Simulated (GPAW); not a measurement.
# A resonance of the Si K edge of CaSi2 (P-3m1) against bond length

The cell was scaled uniformly, with the atoms at fixed fractional places, and the Si K spectrum of atom 2 (3 Si at 2.45 Å and 3 Ca at 3.04 Å (distorted octahedral, site symmetry 3m) at V × 1) was computed each time (GPAW, LDA, excited-electron core hole (neutral cell), 9-atom cell with 6.5 Å between holes, 4×4×4 k points, dipole transitions, Gaussian full width 0.9 eV up to 4 eV, rising linearly to 3.5 eV at 25 eV). One of the maxima over 12 eV that can be followed through the series is drawn at random; its energy counts from each run's own zero, the lowest empty level, and is refined by a parabola through three grid points.

| volume | nearest distance R (Å) | maximum (eV) |
| --- | --- | --- |
| V × 0.91 | 2.378 | 20.76 |
| V × 0.97 | 2.429 | ? |
| V × 1 | 2.454 | 19.34 |
| V × 1.09 | 2.526 | 18.11 |

Q: A scattering resonance should follow E = a + b/R². Fit this to the given rows and predict the maximum at V × 0.97.

With x = 1/R²: 0.17684, 0.16605 and 0.15672 Å⁻², mean 0.16654; the mean of E is 19.403 eV. Σ(x − x̄)(E − Ē) = 0.02671 and Σ(x − x̄)² = 0.0002028, so b = 131.7 eV Å² and a = 19.403 − 131.7 × 0.16654 = -2.53 eV. The line passes the given rows within 0.00 eV. At R = 2.429 Å, x = 0.16949 and E = 19.79 eV. The run gives 19.84 eV: the interpolation misses by -0.05 eV, against a total move of 2.65 eV over the series. The offset a shouldn't be read as the rule's energy origin: the zero itself moves with volume. Over so small a range of R any smooth trend fits this form. The mesh is coarse (0.29 Å⁻¹ between points), so small maxima may be mesh ripples. The structure is a published determination, not relaxed.

Measured cost of this study's runs, whether or not they are used above (GPAW, LDA, CaSi2, cutoff 430 eV), all on 2 MPI ranks of Arm Neoverse V1, shared host:

| run | atoms | k-mesh | spectrum's k-mesh | empty bands | core hole | wall time |
| --- | --- | --- | --- | --- | --- | --- |
| SCF | 3 | 7×7×5 | – | – | – | 12 s |
| core-level spectrum | 9 | 4×4×4 | 4×4×4 | 122 | XCH | 5.3 min |
| core-level spectrum | 9 | 4×4×4 | 4×4×4 | 111 | XCH | 5.1 min |
| core-level spectrum | 9 | 4×4×4 | 4×4×4 | 118 | XCH | 4.9 min |
| core-level spectrum | 9 | 3×3×3 | 4×4×4 | 133 | XCH | 5.5 min |

[Hosts, paths, dates, database ids (printed as entryN), source tags and the programs' standing remarks are cut or masked in the printed files.]

[Lists of maxima count a maximum above −3 eV only where it reaches 4 % of the highest in the window and stands out from its surroundings by 2 % of it (1.5 % where it reaches 55 %); shoulders and weaker maxima are passed over, and of the rest the first, up to two pre-edge ones and the few strongest are named.]
